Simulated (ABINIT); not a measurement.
# RbCl (Fm-3m): ε∞ against volume

The cell of RbCl (Fm-3m) is scaled evenly and the response computed anew at each volume, on one mesh.

Symmetry: Fm-3m, No. 225, cubic system. Conventional cell: a = 6.548 Å, b = 6.548 Å, c = 6.548 Å, α = 90.00°, β = 90.00°, γ = 90.00°. Around Rb on site a lie 6 Cl at 3.27 Å. Cl on site b is surrounded by 6 Rb at 3.27 Å.

Method: ABINIT 10.8.3, PBE, independent particles, k-mesh 9×9×9, Lorentzian half width 0.04 eV.

Launch of the response step: `optic optic.abi`. The series took 3.6 min in all, its band step included, on 4 threads of Arm Neoverse V2 (shared host).

```
V/V₀  V (Å³, primitive cell)      ε∞
0.94                   65.98       ?
0.97                   68.08  2.6379
1.00                   70.19  2.5978
1.03                   72.29  2.5617
1.06                   74.40  2.5262
```

For small changes the quantity should be close to linear in ln V.

Working, on the rows shown:

| x = ln(V/V₀) | y = ε∞ |
| --- | --- |
| -0.0304592 | 2.6379 |
| 0 | 2.5978 |
| 0.0295588 | 2.5617 |
| 0.0582689 | 2.5262 |

Means: x̄ = 0.014342, ȳ = 2.5809. Σ(x − x̄)(y − ȳ) = -0.005491, Σ(x − x̄)² = 0.004374. Slope = -0.005491 / 0.004374 = -1.255; intercept = ȳ − slope · x̄ = 2.5989. The line misses the rows shown by at most 0.0011.

Task: Predict the last column of the withheld row from the fit.

Result: At x = -0.061875 the line gives y = 2.6766. The run gave 2.6786, so the extrapolation is off by 0.002, 1.3 % of the range in the table.

Between the rows on either side of x = 0 the slope is (2.5617 − 2.6379) / (0.029559 − (-0.030459)) = -1.27. So d ln ε∞/d ln V = -0.49 at V₀: ε∞ rises under slight compression. Fixed polarisabilities with Lorentz local fields (Clausius-Mossotti) would give −(ε − 1)(ε + 2)/3ε = -0.94, so the polarisability itself falls as the cell is compressed. The cell comes from an older database entry, whose edges can be off by a per cent or so. Excitons are left out and so are local fields; PBE gaps are as a rule too small. The values come from a sum over the points of one k-mesh and carry its error, which grows as the direct gap shrinks. Spin-orbit coupling is left out.

[Logs are printed without paths, hosts, clocks, repeated set-up lines and the standing remarks that a program may print on its own settings, such as how far it seeks lower states.]
